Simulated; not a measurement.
# In_C in C (Fd-3m), charge 0

One charge state (0) of a substitutional impurity in C (Fd-3m), run in a cell of 128 host atoms with 1 C taken out and 1 In put in.

Main program and level: unnamed code; plane-wave PAW DFT, PBEsol; relaxation and single points of a defect supercell.

### Step 1. Starting point

The cell holds 128 atoms: 127 C and 1 In. Its edges and angles: a = 10.052 Å, b = 10.052 Å, c = 10.052 Å, α = 60.0°, β = 60.0°, γ = 60.0°. It derives from C (space group Fd-3m). Nearest the centre at fractional (0.500, 0.500, 0.500): In85 at 0.00 Å, C86 at 1.54 Å, C54 at 1.54 Å, C78 at 1.54 Å, C84 at 1.54 Å, C53 at 2.51 Å, C55 at 2.51 Å, C83 at 2.51 Å.

Known beforehand: the electronic dielectric constant, 5.87, and the static one, 5.87, from a response run on this crystal (DFPT, PBEsol) at that run's own cell.

The cell's shortest repeat is 10.1 Å.

The run is spin-polarised, with the moment locked to 1 μB.

### Step 2. Geometry, PBEsol

Each atom starts 0.05 Å or so off its site in a random direction: a symmetric start keeps its symmetry, and would miss off-centre moves and Jahn–Teller distortions. Forces are taken at one point at (¼, ¼, ¼). The electron count is odd, so at least one spin is unpaired; this run locks the moment at 1 μB.

Contents of q0_M1.relax/input.yaml:

```yaml
crystal:
  lattice:
    - [0.0, 7.10752372, 7.10752372]
    - [7.10752372, 0.0, 7.10752372]
    - [7.10752372, 7.10752372, 0.0]
  atoms:
    - { symbol: C, position: [0.0, 0.0, 0.0] }
    - { symbol: C, position: [0.0625, 0.0625, 0.0625] }
[... 19 atom lines left out ...]
    - { symbol: C, position: [0.0625, 0.5625, 0.5625] }
[... 1 atom line left out ...]
    - { symbol: C, position: [0.0625, 0.5625, 0.8125] }
[... 21 atom lines left out ...]
    - { symbol: C, position: [0.3125, 0.3125, 0.5625] }
    - { symbol: C, position: [0.25, 0.25, 0.75] }
    - { symbol: C, position: [0.3125, 0.3125, 0.8125] }
[... 3 atom lines left out ...]
    - { symbol: C, position: [0.3125, 0.5625, 0.3125] }
    - { symbol: C, position: [0.25, 0.5, 0.5] }
    - { symbol: C, position: [0.3125, 0.5625, 0.5625] }
    - { symbol: C, position: [0.25, 0.5, 0.75] }
    - { symbol: C, position: [0.3125, 0.5625, 0.8125] }
[... 2 atom lines left out ...]
    - { symbol: C, position: [0.25, 0.75, 0.25] }
    - { symbol: C, position: [0.3125, 0.8125, 0.3125] }
    - { symbol: C, position: [0.25, 0.75, 0.5] }
    - { symbol: C, position: [0.3125, 0.8125, 0.5625] }
    - { symbol: C, position: [0.25, 0.75, 0.75] }
[... 6 atom lines left out ...]
    - { symbol: C, position: [0.5625, 0.0625, 0.5625] }
[... 1 atom line left out ...]
    - { symbol: C, position: [0.5625, 0.0625, 0.8125] }
[... 3 atom lines left out ...]
    - { symbol: C, position: [0.5625, 0.3125, 0.3125] }
    - { symbol: C, position: [0.5, 0.25, 0.5] }
    - { symbol: C, position: [0.5625, 0.3125, 0.5625] }
    - { symbol: C, position: [0.5, 0.25, 0.75] }
    - { symbol: C, position: [0.5625, 0.3125, 0.8125] }
[... 1 atom line left out ...]
    - { symbol: C, position: [0.5625, 0.5625, 0.0625] }
    - { symbol: C, position: [0.5, 0.5, 0.25] }
    - { symbol: C, position: [0.5625, 0.5625, 0.3125] }
    - { symbol: In, position: [0.5, 0.5, 0.5] }
    - { symbol: C, position: [0.5625, 0.5625, 0.5625] }
    - { symbol: C, position: [0.5, 0.5, 0.75] }
    - { symbol: C, position: [0.5625, 0.5625, 0.8125] }
[... 1 atom line left out ...]
    - { symbol: C, position: [0.5625, 0.8125, 0.0625] }
    - { symbol: C, position: [0.5, 0.75, 0.25] }
    - { symbol: C, position: [0.5625, 0.8125, 0.3125] }
    - { symbol: C, position: [0.5, 0.75, 0.5] }
    - { symbol: C, position: [0.5625, 0.8125, 0.5625] }
[... 7 atom lines left out ...]
    - { symbol: C, position: [0.8125, 0.0625, 0.5625] }
[... 4 atom lines left out ...]
    - { symbol: C, position: [0.75, 0.25, 0.25] }
    - { symbol: C, position: [0.8125, 0.3125, 0.3125] }
    - { symbol: C, position: [0.75, 0.25, 0.5] }
    - { symbol: C, position: [0.8125, 0.3125, 0.5625] }
    - { symbol: C, position: [0.75, 0.25, 0.75] }
[... 2 atom lines left out ...]
    - { symbol: C, position: [0.8125, 0.5625, 0.0625] }
    - { symbol: C, position: [0.75, 0.5, 0.25] }
    - { symbol: C, position: [0.8125, 0.5625, 0.3125] }
    - { symbol: C, position: [0.75, 0.5, 0.5] }
[... 5 atom lines left out ...]
    - { symbol: C, position: [0.75, 0.75, 0.25] }
[... 4 atom lines left out ...]
    - { symbol: C, position: [0.8125, 0.8125, 0.8125] }
  host:
    repeats: [4, 4, 4]
    atoms:
      - { symbol: C, position: [0.0, 0.0, 0.0] }
      - { symbol: C, position: [0.25, 0.25, 0.25] }
basis:
  ecutwfc: 420
  xc_grid: 2
hamiltonian:
  xc: pbesol
  pseudopotentials: { kind: paw, paw: { folder: soft_1 }, xc_functional: pbe }
kpoints:
  mp_grid: { grid: [1, 1, 1], shift: [0.25, 0.25, 0.25] }
magnetization:
  spin_polarized: true
  initial_magnetization: 1
  spin_locking: { lock_magnetization: hard }
scf:
  occupations: { method: fixed }
  max_iter: 80
output:
  forces: true
  charged_corrections:
    epsilon: 5.87
    static_epsilon: 5.87
    defect_position: [0.5, 0.5, 0.5]
relax:
  f_tol: 0.02
  max_steps: 80
  random_displacement: { amplitude: 0.05, seed: 8489 }
checkpoint:
  write: "../q0_M1.relax.run"
  compress: false
  write_wavefunctions: true
  write_every: 100000
```

Launch:

```
dft run input.yaml --threads 4 --pin off --max-ram 7536MiB --backend cpu --events-out ev --progress --plain --runs-dir out
```

Numbers of over 12 decimals in the logs are rounded to 6 here.

Output:

```text
[... repeated set-up lines and file paths are left out, and long positions are rounded to six places ...]
Engine: dft, aarch64-unknown-linux-gnu
Pseudopotentials: kind: paw
Pseudopotential: C, paw, valence charge 4, recommended cutoff 420 eV (normal), soft_1/C.paw
Pseudopotential: In, paw, valence charge 13, recommended cutoff 420 eV (normal), soft_1/In.paw
Functional definition: PBEsol
  exchange = pbesol_x
  correlation = pbesol_c
Crystal: 128 atoms, lattice volume = 718.100 Å³
Basis set: ecut = 420 eV, 14163 PW (Γ), exchange–correlation on 144×144×144 points (8 copies of the dense FFT grid, shifted against one another)
Bands: 389, of which v1, the nominal top of the filled ones, is band 261 counted from 1 (260 counted from 0)
Symmetry: 1 space group operations
k-points: 1
Non-local potential: C, projectors of the file, l = 0: 2, l = 1: 2, l = 2: 1
Non-local potential: In, projectors of the file, l = 0: 2, l = 1: 2, l = 2: 2, l = 3: 1
PAW form: soft (Blöchl's): semilocal exchange-correlation on the pseudo side does not see the compensation charge
PAW frozen core: C, regenerated for the run's functional, and the local potential with it (the file was generated under x = pbe(κ = 0.804, μ = 0.219515), c = pbe(β = 0.066725))
PAW frozen core: In, regenerated for the run's functional, and the local potential with it (the file was generated under x = pbe(κ = 0.804, μ = 0.219515), c = pbe(β = 0.066725))
PAW one-centre angular grid: C, 110 points (default); XC on 64 Gauss nodes
PAW one-centre angular grid: In, 590 points (default); XC on 64 Gauss nodes
Initial density: superposition of atomic densities (chi_scale 0.1, normalization cell, long waves kept (reshape's long-wave potential 0.33 eV rms))
Starting moments: Σ|m| = 1 μB on 128 of 128 sites
Initial wavefunctions: pseudopotential atomic-orbital guess
Functional: x = pbesol(κ = 0.804, μ = 0.123457), c = pbesol(β = 0.046)
SCF iter   1: F=—  HF=-36848.785304 eV  |F-HF|=—  |Δ(HF+E_count)|=         —  Δρ=7.39e-2 (↑7.39e-2 ↓7.32e-2)  dr2=1.35e2  dr2_m=7.12e-3  M=1.000 μB ∫|m|=1.001 μB  β_m=0.30  ethr=3.10e-3  ⟨swp⟩=5.0  Hψ=2686  notcnv=0  defer=242
preconditioner: auto → Resta (q_TF=auto, 2.586 Å⁻¹)  ε∞=4.3  [insulator: Δε(μ)=0.030 eV  Ē_g=17.397 eV  n_scr=180 (ndim 8)  ℏωp=31.6 eV  f_vac=0.000  ε∞_Penn≈4.3]
spin=Collinear: Resta preconditioning applied to the charge; magnetization (m = ρ↑ − ρ↓) channel mixes plain (no charge-response kernel on spin).
SCF iter   2: F=—  HF=-36825.246772 eV  |F-HF|=—  |Δ(HF+E_count)|=    2.35e1  Δρ=5.21e-2 (↑5.21e-2 ↓5.14e-2)  dr2=5.97e1  dr2_m=3.78e-2  M=1.000 μB ∫|m|=1.007 μB  β_m=0.61  ethr=3.10e-3  ⟨swp⟩=4.5  Hψ=1672  notcnv=0  defer=248
SCF iter   3: F=—  HF=-36803.984696 eV  |F-HF|=—  |Δ(HF+E_count)|=    2.13e1  Δρ=1.02e-2 (↑9.36e-3 ↓1.02e-2)  dr2=2.96e0  dr2_m=1.80e-2  M=1.000 μB ∫|m|=1.092 μB  β_m=0.62  ethr=3.10e-3  ⟨swp⟩=4.0  Hψ=1086  notcnv=0  defer=253
SCF iter   4: F=—  HF=-36803.367261 eV  |F-HF|=—  |Δ(HF+E_count)|=   6.17e-1  Δρ=2.95e-3 (↑2.65e-3 ↓2.95e-3)  dr2=9.60e-2  dr2_m=4.44e-3  M=1.000 μB ∫|m|=1.098 μB  β_m=0.78  ethr=5.67e-4  ⟨swp⟩=3.5  Hψ=1312  notcnv=0  defer=252
SCF iter   5: F=—  HF=-36803.425826 eV  |F-HF|=—  |Δ(HF+E_count)|=   5.86e-2  Δρ=1.50e-3 (↑7.50e-4 ↓1.50e-3)  dr2=3.54e-2  dr2_m=2.04e-3  M=1.000 μB ∫|m|=1.064 μB  β_m=0.73  ethr=1.84e-5  ⟨swp⟩=4.5  Hψ=1308  notcnv=0  defer=253
SCF iter   6: F=—  HF=-36803.425596 eV  |F-HF|=—  |Δ(HF+E_count)|=   2.30e-4  Δρ=4.63e-4 (↑2.19e-4 ↓4.63e-4)  dr2=3.68e-3  dr2_m=1.92e-4  M=1.000 μB ∫|m|=1.059 μB  β_m=0.67  ethr=6.80e-6  ⟨swp⟩=4.0  Hψ=1095  notcnv=0  defer=253
SCF iter   7: F=—  HF=-36803.424491 eV  |F-HF|=—  |Δ(HF+E_count)|=   1.11e-3  Δρ=9.94e-5 (↑7.62e-5 ↓9.94e-5)  dr2=1.10e-4  dr2_m=6.24e-6  M=1.000 μB ∫|m|=1.059 μB  β_m=0.74  ethr=7.07e-7  ⟨swp⟩=3.0  Hψ=1355  notcnv=0  defer=253
SCF iter   8: F=—  HF=-36803.424547 eV  |F-HF|=—  |Δ(HF+E_count)|=   5.64e-5  Δρ=5.46e-5 (↑2.92e-5 ↓5.46e-5)  dr2=4.48e-5  dr2_m=2.47e-6  M=1.000 μB ∫|m|=1.059 μB  β_m=0.68  ethr=2.11e-8  ⟨swp⟩=3.5  Hψ=1210  notcnv=0  defer=253
SCF iter   9: F=—  HF=-36803.424547 eV  |F-HF|=—  |Δ(HF+E_count)|=   9.94e-8  Δρ=1.05e-5 (↑7.76e-6 ↓1.05e-5)  dr2=1.47e-6  dr2_m=8.88e-8  M=1.000 μB ∫|m|=1.058 μB  β_m=0.69  ethr=1.92e-9  ⟨swp⟩=4.0  Hψ=2696  notcnv=0
SCF iter  10: F=-36803.424547 eV  HF=-36803.424547 eV  |F-HF|=1.68e-8  |Δ(HF+E_count)|=   3.63e-7  Δρ=2.03e-6 (↑1.83e-6 ↓2.03e-6)  dr2=5.64e-8  dr2_m=3.86e-9  M=1.000 μB ∫|m|=1.058 μB  ethr=2.83e-10  ⟨swp⟩=4.0  Hψ=1356  notcnv=0
SCF 1 converged in 10 iterations: F = -36803.424547 eV  dr2 = 5.64e-8
  greatest PAW one-centre occupation: 0.996 electrons in one spin orbital (limit 2), on the In atom at site 84 (counted from 0), in its partial waves of l = 2
relax step   1: F+E_penalty+E_count = -36803.42454725 eV  Δ(F+E_penalty+E_count) = +0.000e0 eV  max|allowed force component| = 2.391e1 eV/Å  Δτ_max = 0.0000 Å  (10 SCF iters, dr2 threshold 1.00e-5 eV, accepted)
[... the SCF cycles and remarks between the steps are left out from here to the last step ...]
relax step   2: F+E_penalty+E_count = -36825.65113999 eV  Δ(F+E_penalty+E_count) = -2.223e1 eV  max|allowed force component| = 8.827e0 eV/Å  Δτ_max = 0.1965 Å  (7 SCF iters, dr2 threshold 1.00e-4 eV, accepted)
relax step   3: F+E_penalty+E_count = -36832.77773477 eV  Δ(F+E_penalty+E_count) = -7.127e0 eV  max|allowed force component| = 1.101e0 eV/Å  Δτ_max = 0.2000 Å  (23 SCF iters, dr2 threshold 1.00e-4 eV, accepted)
relax step   4: F+E_penalty+E_count = -36833.06986074 eV  Δ(F+E_penalty+E_count) = -2.921e-1 eV  max|allowed force component| = 1.187e0 eV/Å  Δτ_max = 0.0653 Å  (8 SCF iters, dr2 threshold 7.58e-5 eV, accepted)
relax step   5: F+E_penalty+E_count = -36833.09994690 eV  Δ(F+E_penalty+E_count) = -3.009e-2 eV  max|allowed force component| = 1.260e0 eV/Å  Δτ_max = 0.0476 Å  (7 SCF iters, dr2 threshold 8.81e-5 eV, accepted)
relax step   6: F+E_penalty+E_count = -36833.16027244 eV  Δ(F+E_penalty+E_count) = -6.033e-2 eV  max|allowed force component| = 1.629e-1 eV/Å  Δτ_max = 0.0277 Å  (7 SCF iters, dr2 threshold 1.00e-4 eV, accepted)
relax step   7: F+E_penalty+E_count = -36833.16189798 eV  Δ(F+E_penalty+E_count) = -1.626e-3 eV  max|allowed force component| = 5.871e-2 eV/Å  Δτ_max = 0.0035 Å  (8 SCF iters, dr2 threshold 1.66e-6 eV, accepted)
relax step   8: F+E_penalty+E_count = -36833.16224006 eV  Δ(F+E_penalty+E_count) = -3.421e-4 eV  max|allowed force component| = 2.226e-2 eV/Å  Δτ_max = 0.0024 Å  (7 SCF iters, accepted)
relax step   9: F+E_penalty+E_count = -36833.16230703 eV  Δ(F+E_penalty+E_count) = -6.697e-5 eV  max|allowed force component| = 9.867e-3 eV/Å  Δτ_max = 0.0010 Å  (7 SCF iters, accepted)
relax step  10: F+E_penalty+E_count = -36833.16232685 eV  Δ(F+E_penalty+E_count) = -1.982e-5 eV  max|allowed force component| = 7.696e-3 eV/Å  Δτ_max = 0.0007 Å  (8 SCF iters, accepted)
SCF iter   1: F=—  HF=-36833.163065 eV  |F-HF|=—  |Δ(HF+E_count)|=         —  Δρ=2.39e-4 (↑2.00e-5 ↓2.39e-4)  dr2=8.53e-4  dr2_m=9.13e-5  M=1.000 μB ∫|m|=1.102 μB  β_m=0.30  ethr=9.26e-7  ⟨swp⟩=3.0  Hψ=946  notcnv=0  defer=241
SCF iter   2: F=—  HF=-36833.163062 eV  |F-HF|=—  |Δ(HF+E_count)|=   2.72e-6  Δρ=1.65e-4 (↑3.03e-5 ↓1.65e-4)  dr2=5.09e-4  dr2_m=3.58e-5  M=1.000 μB ∫|m|=1.102 μB  β_m=0.24  ethr=1.64e-7  ⟨swp⟩=2.0  Hψ=837  notcnv=0  defer=241
SCF iter   3: F=—  HF=-36833.163022 eV  |F-HF|=—  |Δ(HF+E_count)|=   4.02e-5  Δρ=2.43e-5 (↑1.43e-5 ↓2.43e-5)  dr2=6.58e-6  dr2_m=1.12e-6  M=1.000 μB ∫|m|=1.102 μB  β_m=0.45  ethr=9.76e-8  ⟨swp⟩=2.0  Hψ=635  notcnv=0  defer=241
SCF iter   4: F=—  HF=-36833.162336 eV  |F-HF|=—  |Δ(HF+E_count)|=   6.85e-4  Δρ=1.24e-5 (↑7.85e-6 ↓1.24e-5)  dr2=5.00e-6  dr2_m=9.99e-8  M=1.000 μB ∫|m|=1.102 μB  β_m=0.41  ethr=1.26e-9  ⟨swp⟩=2.5  Hψ=1012  notcnv=0  defer=241
SCF iter   5: F=—  HF=-36833.162336 eV  |F-HF|=—  |Δ(HF+E_count)|=   2.56e-7  Δρ=4.66e-6 (↑4.66e-6 ↓4.43e-6)  dr2=8.80e-7  dr2_m=1.01e-8  M=1.000 μB ∫|m|=1.102 μB  β_m=0.71  ethr=9.60e-10  ⟨swp⟩=1.5  Hψ=538  notcnv=0  defer=241
SCF iter   6: F=—  HF=-36833.162336 eV  |F-HF|=—  |Δ(HF+E_count)|=   2.44e-8  Δρ=3.96e-6 (↑1.42e-6 ↓3.96e-6)  dr2=1.16e-7  dr2_m=3.48e-8  M=1.000 μB ∫|m|=1.102 μB  β_m=0.83  ethr=1.69e-10  ⟨swp⟩=2.5  Hψ=582  notcnv=0  defer=241
iter 7 did not close the SCF: its close was put off for a magnetic moment that had not settled (scf_convergence_deferred on its scf_iter line)
SCF iter   7: F=-36833.162336 eV  HF=-36833.162336 eV  |F-HF|=3.41e-9  |Δ(HF+E_count)|=   6.53e-9  Δρ=1.28e-6 (↑6.28e-7 ↓1.28e-6)  dr2=9.46e-9  dr2_m=4.20e-9  M=1.000 μB ∫|m|=1.102 μB  β_m=0.80  ethr=1.92e-11  ⟨swp⟩=3.5  Hψ=1774  notcnv=0
SCF iter   8: F=-36833.162336 eV  HF=-36833.162336 eV  |F-HF|=1.75e-10  |Δ(HF+E_count)|=   1.53e-9  Δρ=3.12e-7 (↑1.37e-7 ↓3.12e-7)  dr2=5.41e-10  dr2_m=2.64e-10  M=1.000 μB ∫|m|=1.102 μB  ethr=1.81e-12  ⟨swp⟩=1.0  Hψ=1826  notcnv=0
SCF 11 converged in 8 iterations: F = -36833.162336 eV  dr2 = 5.41e-10
relax step  11: F+E_penalty+E_count = -36833.16233620 eV  Δ(F+E_penalty+E_count) = -9.347e-6 eV  max|allowed force component| = 4.544e-3 eV/Å  Δτ_max = 0.0005 Å  (8 SCF iters, accepted)
NSCF: frozen V_eff on 1 k-points
the band table was solved once a step of the walk had ended and its energy, with any forces and stress, was formed, with the checks that follow a solve (3724 applications of the Hamiltonian). They found nothing against the state; [...]
SCF converged after 8 iterations
Stability checked in part: among states of this total moment the steps that led to this state did not find it unstable. No probe was made; neither looks for a lower state of another moment (fixed_total_moment; see scf.lower_state_search)
Magnetization: 1.0000 μB (261.0000 up, 260.0000 down)
Absolute magnetization: 1.1061 μB (∫|ρ↑−ρ↓|, with the PAW one-centre terms)
Spin contamination: 0.0014 ħ² per cell (⟨S²⟩ above its minimum at these occupations)
Per-site moments (μB) at R_I (Å): [(-7.63152860039381e-6, 0.634183), (0.000706284, 0.633850), (-7.868644797225735e-5, 0.633642), [... 125 left out ...]
Free energy (F): -36833.162336 eV
Harris-Foulkes:  -36833.162336 eV  (|F-HF|=1.75e-10)
Internal energy: -36833.162336 eV  (E = F + TS)
E sigma→0 (E₀):  -36833.162336 eV
Fermi energy:    14.858836 (↑ 14.729332, ↓ 14.858836) eV
--- Per-component energies (eV) ---
  E_band       = 2447.575662
  E_kinetic    = 11735.357764
  E_local      = -7750.275317  (includes V_loc(G=0)·N_el)
  E_nonlocal   = 3254.304978
  E_hartree    = 2034.928621
  E_xc         = -6189.541018
  E_vxc        = -7583.431924  (∫ρ·V_xc dr)
  E_paw        = -16347.291354  (= ΣΔE_a)
  E_vpaw       = -1278.239815  (= ΣTr[D̂ρ^β])
  E_aug_tail   = 0.002718  (compensation charges beyond the density's cutoff)
  E_ewald      = -23573.564393
  E_core_change = 2.915665  (= ΣΔE_core)
  E_smearing   = -0.000000  (= −TS)
  E_closure    = -0.000000  (closes the sum)
  Σ components = -36833.162336   (vs F -36833.162336, Δ=0.00e0)
--- Forces (eV/Å), atoms counted from 1 ---
  atom   1  C     -0.00000464    -0.00032621    -0.00012087
  atom   2  C      0.00013367     0.00003134     0.00010363
  [... 50 atoms left out ...]
  atom  53  C     -0.00158460     0.00002584    -0.00172977
  atom  54  C     -0.00088846    -0.00219261     0.00331538
  atom  55  C     -0.00171423     0.00029872     0.00000478
  [... 5 atoms left out ...]
  atom  61  C      0.00005601    -0.00055142    -0.00185981
  [... 16 atoms left out ...]
  atom  78  C     -0.00055230     0.00183916     0.00337182
  atom  79  C     -0.00173076    -0.00000474    -0.00174472
  [... 4 atoms left out ...]
  atom  84  C     -0.00079182    -0.00159800     0.00413716
  atom  85  In     0.00397489    -0.00057561    -0.00454411
  atom  86  C     -0.00271560     0.00170525     0.00377705
  atom  87  C     -0.00012521    -0.00049655    -0.00106356
  [... 41 atoms left out ...]
  max |Σ_I F_I| component: 1.23e-5 eV/Å
--- Band table (eV) ---
  k-point 0 ↑: bands = ["-7.8028", "-6.9399", "-6.4368", "-6.3945", [... 381 left out ...] "24.7184", "24.7203", "24.7683", "24.7690"]
  k-point 0 ↓: bands = ["-7.7915", "-6.9287", "-6.4128", "-6.3837", [... 381 left out ...] "24.7295", "24.7357", "24.7788", "24.7815"]
--- Relaxed structure (11 steps of the walk, 11 accepted, 0 SCFs on fresh bases) ---
  F+E_penalty+E_count = -36833.16233620 eV   max|allowed force component| = 4.544e-3 eV/Å
  atoms:
    - { symbol: C, position: [5.34298018613681e-6, 0.000223, -0.000231] }
    - { symbol: C, position: [0.062453, 0.062794, 0.062341] }
    [... 50 atoms left out ...]
    - { symbol: C, position: [0.242702, 0.501124, 0.500678] }
    - { symbol: C, position: [0.268210, 0.576427, 0.576087] }
    - { symbol: C, position: [0.244638, 0.500505, 0.753632] }
    [... 5 atoms left out ...]
    - { symbol: C, position: [0.244714, 0.754026, 0.500049] }
    [... 16 atoms left out ...]
    - { symbol: C, position: [0.574332, 0.269522, 0.578551] }
    - { symbol: C, position: [0.501920, 0.240381, 0.755799] }
    [... 4 atoms left out ...]
    - { symbol: C, position: [0.574382, 0.578943, 0.269099] }
    - { symbol: In, position: [0.502467, 0.499859, 0.499335] }
    - { symbol: C, position: [0.577051, 0.577137, 0.576719] }
    - { symbol: C, position: [0.502681, 0.502039, 0.754622] }
    [... 41 atoms left out ...]
```

Elapsed: 6.8 min, on 4 threads of Arm Neoverse V1, shared host; peak memory 3.4 GiB.

Relaxation path:

```csv
step,energy less that of the first step (eV),largest force component (eV/Å)
1,0.0000,23.9066
2,-22.2266,8.8274
3,-29.3532,1.1013
4,-29.6453,1.1875
5,-29.6754,1.2601
6,-29.7357,0.1629
7,-29.7374,0.0587
8,-29.7377,0.0223
9,-29.7378,0.0099
10,-29.7378,0.0077
11,-29.7378,0.0045
```

The atoms that moved most (Å, from the sites as typed, ahead of the random displacement, the mean shift of all atoms taken out):

```csv
atom,dx,dy,dz,length
C54,0.195,-0.217,-0.218,0.365
C78,-0.192,0.199,-0.224,0.356
C84,-0.192,-0.223,0.199,0.355
C86,0.205,0.205,0.205,0.355
C91,-0.028,-0.057,0.056,0.085
C79,-0.028,0.056,-0.057,0.084
C117,0.031,0.053,0.053,0.081
C87,0.047,0.053,0.031,0.077
```

The largest force component ends at 0.0045 eV/Å, within the tolerance of 0.02 eV/Å. The energy fell by 29.74 eV, counted from the randomly displaced start.

Neighbours of In85 at the end:

```csv
atom,distance (Å)
C86,1.882
C84,1.890
C78,1.891
C54,1.923
C109,2.553
C115,2.554
C117,2.568
C61,2.573
C55,2.574
C93,2.578
C87,2.578
C83,2.587
C77,2.587
C91,2.593
C79,2.593
C53,2.598
```

(Continued in part 2 of 2.)

[Logs are printed without paths, hosts, clocks, repeated set-up lines and the standing remarks that a program may print on its own settings, such as how far it seeks lower states.]

[Hosts, paths, dates, database ids (printed as entryN), source tags and the programs' standing remarks are cut or masked in the printed files.]

[A defect's name tells the site on which it was built; relaxed atoms can leave that site.]

[For some hosts the program warned that the k-mesh of the response run may be too coarse for force constants and the static dielectric constant; such warnings are not shown here.]
